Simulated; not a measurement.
# H_N (+2) in a 72-atom cell of GaN (P6_3mc), part 2 of 2

How does the lattice of GaN (P6_3mc) respond to H_N at charge +2, and which states lie at the filling edge? The model is a cell of 72 host atoms with 1 N taken out and 1 H put in.

Plane-wave PAW DFT, r2SCAN and HSE06; relaxation and single points of a defect supercell at fixed charge in a uniform background.

So far. Step 3 (Levels and charges at this geometry): Under r2SCAN at the first k-point of a 2×2×2 shifted mesh, the highest filled state is spread over 38 of 72 atoms, and the lowest empty one, 3.28 eV above it, is spread over 12 of 72 atoms.

## 4. Relaxing the atoms, HSE06

Level of this step: plane-wave PAW DFT, HSE06; relaxation of all atoms of a supercell at fixed charge in a uniform background; PAW set soft_1.

A change of functional changes the forces, most of all where a carrier localises, so the structure is relaxed again under HSE06.

The sampling is now one point at (¼, ¼, ¼).

File qp2.hrelax/input.yaml:

```yaml
crystal:
  checkpoint: "../qp2.relax.run"
  host: checkpoint
total_charge: 2
basis:
  ecutwfc: 420
  xc_grid: 2
hamiltonian:
  xc: hse06
  pseudopotentials: { kind: paw, paw: { folder: soft_1 } }
kpoints:
  mp_grid: { grid: [1, 1, 1], shift: [0.25, 0.25, 0.25] }
scf:
  occupations: { method: fixed }
  max_iter: 60
output:
  forces: true
  charged_corrections:
    epsilon: [5.83, 5.83, 6.02]
    static_epsilon: [10.1, 10.1, 11.19]
    defect_position: [0.555556, 0.444444, 0.437947]
relax:
  f_tol: 0.03
  max_steps: 40
  escape_saddle: false
checkpoint:
  write: "../qp2.hrelax.run"
  compress: false
  write_wavefunctions: true
  write_every: 100000
```

On the command line:

```console
$ dft run input.yaml --threads 32 --pin off --max-ram 84787MiB --backend cuda --events-out ev --progress --plain --runs-dir out --max-vram 78GiB
```

Numbers of over 12 decimals in the logs are rounded to 6 here.

The log of the run:

```text
[...]
Warning: kpoints.mp_grid.shift: disabling space-group detection — at a shift other than 0 and half a step a hybrid functional's run that is held to the crystal's symmetry can end above its lowest state, and by default nothing tells of it, so the full k-mesh [...]
[...]
exact exchange: scf.exx.singularity resolves to wigner_seitz, which cuts the screened interaction at the faces of the exchange supercell's Wigner-Seitz cell, so that each pair interacts once, at the shortest of its separations (the periodic images that this [...]
[...]
davidson cushion auto → on  (no smearing: the cushion is to keep the highest requested band from converging to the state above it; pin scf.eigensolver.cushion to override)
[...]
Crystal: 72 atoms, lattice volume = 818.845 Å³
Basis set: ecut = 420 eV, 15995 PW (Γ), exchange–correlation on 128×128×144 points (8 copies of the dense FFT grid, shifted against one another)
[...]
Free energy (F): -149715.050906 eV
[...]
Internal energy: -149715.050906 eV  (E = F + TS)
E sigma→0 (E₀):  -149715.050906 eV
Fermi energy:    8.456237 eV
[...]
--- Forces (eV/Å), atoms counted from 1 ---
  atom   1  Ga     0.00006864     0.00146637    -0.00318700
  atom   2  Ga     0.00079680    -0.00066680    -0.00335846
  [... 4 atoms left out ...]
  [... 66 more lines of this table ...]
  max |Σ_I F_I| component: 3.03e-3 eV/Å
[...]
--- Band table (eV) ---
[...]
guard bands above this table: 36 of the run's 393 bands. The solve was not asked for them (output.publish_guard_bands: true or output.eigenvalues: true publishes all)
--- Relaxed structure (3 steps of the walk, 3 accepted, 0 SCFs on fresh bases) ---
  F+E_penalty+E_count = -149715.05090629 eV   max|allowed force component| = 2.224e-2 eV/Å
  atoms:
    - { symbol: Ga, position: [0.220443, 0.109974, 0.248537] }
    - { symbol: Ga, position: [0.109568, 0.221293, 0.501167] }
    [... 4 atoms left out ...]
  [... 66 more lines of this table ...]
```

The job ended after 16 s (1 × NVIDIA GB200 with 32 threads of Arm Neoverse V2, shared host; peak memory 2.4 GiB).

The steps of the relaxation:

```csv
step,energy less that of the first step (eV),largest force component (eV/Å)
1,0.0000,0.1036
2,-0.0018,0.0303
3,-0.0023,0.0222
```

The atoms that moved most (Å):

```csv
atom,dx,dy,dz,length
Ga58,0.010,0.005,0.004,0.012
H35,0.001,-0.006,-0.007,0.010
Ga33,0.000,0.000,-0.008,0.008
Ga34,-0.006,0.003,0.003,0.008
Ga26,0.000,-0.006,0.003,0.007
```

The largest force component ends at 0.0222 eV/Å, within the tolerance of 0.03 eV/Å. The energy fell by 0.00 eV.

Neighbours of H35 at the end:

```csv
atom,distance (Å)
Ga34,1.961
Ga58,2.096
Ga26,2.216
Ga33,2.443
N40,3.006
N64,3.064
N43,3.080
Ga37,3.096
N32,3.113
N11,3.122
N67,3.137
```

## 5. Levels and charges at this geometry

This run also reports how far each state near the gap is spread.

File qp2.hyb/input.yaml:

```yaml
crystal:
  checkpoint: "../qp2.hrelax.run"
  host: checkpoint
total_charge: 2
basis:
  ecutwfc: 420
  xc_grid: 2
hamiltonian:
  xc: hse06
  pseudopotentials: { kind: paw, paw: { folder: soft_1 } }
kpoints:
  mp_grid: { grid: [1, 1, 1], shift: [0.25, 0.25, 0.25] }
scf:
  occupations: { method: fixed }
  max_iter: 60
output:
  forces: true
  charged_corrections:
    epsilon: [5.83, 5.83, 6.02]
    static_epsilon: [10.1, 10.1, 11.19]
    defect_position: [0.555556, 0.444444, 0.437947]
  eigenvalues: true
  eigenstates: { localisation: true }
checkpoint:
  read: "../qp2.hrelax.run"
  write: "../qp2.hyb.run"
  compress: false
  write_wavefunctions: false
  write_every: 100000
```

The log of the run:

```text
[...]
GPU FFT provider: cuFFT
GPU libraries: cuBLAS 13.8.1, cuFFT 12.4.0, cuSOLVER 12.3.2
[...]
Crystal: 72 atoms, lattice volume = 818.845 Å³
Basis set: ecut = 420 eV, 15995 PW (Γ), exchange–correlation on 128×128×144 points (8 copies of the dense FFT grid, shifted against one another)
Bands: 393, of which v1, the nominal top of the filled ones, is band 321 counted from 1 (320 counted from 0)
Symmetry: 1 space group operations
k-points: 1
[...]
Stability of the state it starts from, as read at its close in the unpolarized treatment: not read, because the functional holds exact exchange (a hybrid, or Hartree-Fock), whose exchange loop this test does not read (fock_operator)
[...]
GPU buffer pool allocated for 294912 grid points (all kernels)
GPU transforms: local potential and band sums: pruned to the plane-wave sphere, on 64×64×72
[...]
Residual-converged pass: ⟨swp⟩=2.0  Hψ=691  notcnv=0  max |occ|·‖R‖ = 4.7e-6 eV (tolerance 6.7e-6 eV)  dr2=2.43e-9  dr2_onsite=1.60e-10  max |Δocc| = 0.0e0
[...]
hybrid outer 1: dexx = +5.530e-10 eV, tail = 4.92e-9 eV
[...]
SCF 2 converged in 2 iterations: F = -149715.050906 eV  dr2 = 2.01e-9
[...]
the search or the solves at the SCF's close seem to have found levels that the self-consistency loop had missed (the run counts 1). By its estimate they hold under 1e-12 electrons; where the run keeps them, the occupations were computed again with them
[...]
Free energy (F): -149715.050906 eV
[...]
Internal energy: -149715.050906 eV  (E = F + TS)
E sigma→0 (E₀):  -149715.050906 eV
Fermi energy:    8.456239 eV
[...]
--- Forces (eV/Å), atoms counted from 1 ---
  atom   1  Ga     0.00019457     0.00164591    -0.00326533
  atom   2  Ga     0.00087851    -0.00057059    -0.00345127
  [... 4 atoms left out ...]
  [... 66 more lines of this table ...]
  max |Σ_I F_I| component: 3.90e-5 eV/Å
[...]
--- Band table (eV) ---
[...]
```

It took 7.3 s on 1 × NVIDIA GB200 with 32 threads; peak memory 2.3 GiB.

Under HSE06 at one point at (¼, ¼, ¼), the highest filled state is spread over 38 of 72 atoms, and the lowest empty one, 4.21 eV above it, is spread over 12 of 72 atoms.

From the caveats of place-levels on the HSE06 run of this state at one point at (¼, ¼, ¼), each cut to its opening words:

- charge +2: how wide its charge is, is not read beside other atoms or cores, and a band state would take no correction
- charge +2: its alignment with the host at atomic sites is doubtful: the mean over the far sites moves by -0.0799 eV from their farther parts to their nearer, more than [...]

## 6. Summary of results

| Property | Result |
| --- | --- |
| charge | +2 |
| total moment | none, the run has no spin polarisation |
| energy gained in the first finished relaxation of this state as set up | 2.98 eV, from the randomly displaced start |
| largest displacement from the ideal sites (HSE06) | 0.34 Å, counted against the far atoms |
| neighbours of H35 (HSE06) | Ga 1.96, Ga 2.10, Ga 2.22, Ga 2.44, N 3.01, N 3.06, N 3.08, Ga 3.10, N 3.11, N 3.12 Å |
| correction by place-levels, image charge and alignment (HSE06) | 0.60 eV |
| move of H35 off its site | 0.18 Å |
| highest filled state at the first k-point (r2SCAN, 2×2×2 shifted mesh) | spread over 38 of 72 atoms |
| lowest empty state at the first k-point (r2SCAN, 2×2×2 shifted mesh) | 3.28 eV above it, spread over 12 of 72 atoms |
| highest filled state at the first k-point (HSE06, one point at (¼, ¼, ¼)) | spread over 38 of 72 atoms |
| lowest empty state at the first k-point (HSE06, one point at (¼, ¼, ¼)) | 4.21 eV above it, spread over 12 of 72 atoms |

What this shows: At charge +2 the cell relaxes by 2.98 eV from its start (a figure that depends in part on that start) in its first finished relaxation; after the last one (HSE06) atoms stand up to 0.34 Å from the ideal sites; at the first k-point (r2SCAN, 2×2×2 shifted mesh) the highest filled state is spread over 38 of 72 atoms and the lowest empty one lies 3.28 eV above it. place-levels (HSE06) holds charge +2 at 0 μB, and puts (+3/+2) at -0.04 eV (with band filling) and (+2/+1) at 2.42 eV (no change of the lowest state) above the valence top, with a gap of 3.20 eV. The energy fell by 2.983 eV from the randomly displaced start; against the sites as typed, Ga33 ends farthest off, by 0.33 Å, once the mean shift is taken out. Under HSE06, first to last step the energy falls by 0.002 eV; the largest move, 0.012 Å, is that of Ga58. What this leaves open (HSE06 results): one k-point off the zone centre stands for the whole zone.

[Logs are printed without paths, hosts, clocks, repeated set-up lines and the standing remarks that a program may print on its own settings, such as how far it seeks lower states.]

[Hosts, paths, dates, database ids (printed as entryN), source tags and the programs' standing remarks are cut or masked in the printed files.]

[A defect's name tells the site on which it was built; relaxed atoms can leave that site.]

[For some hosts the program warned that the k-mesh of the response run may be too coarse for force constants and the static dielectric constant; such warnings are not shown here.]
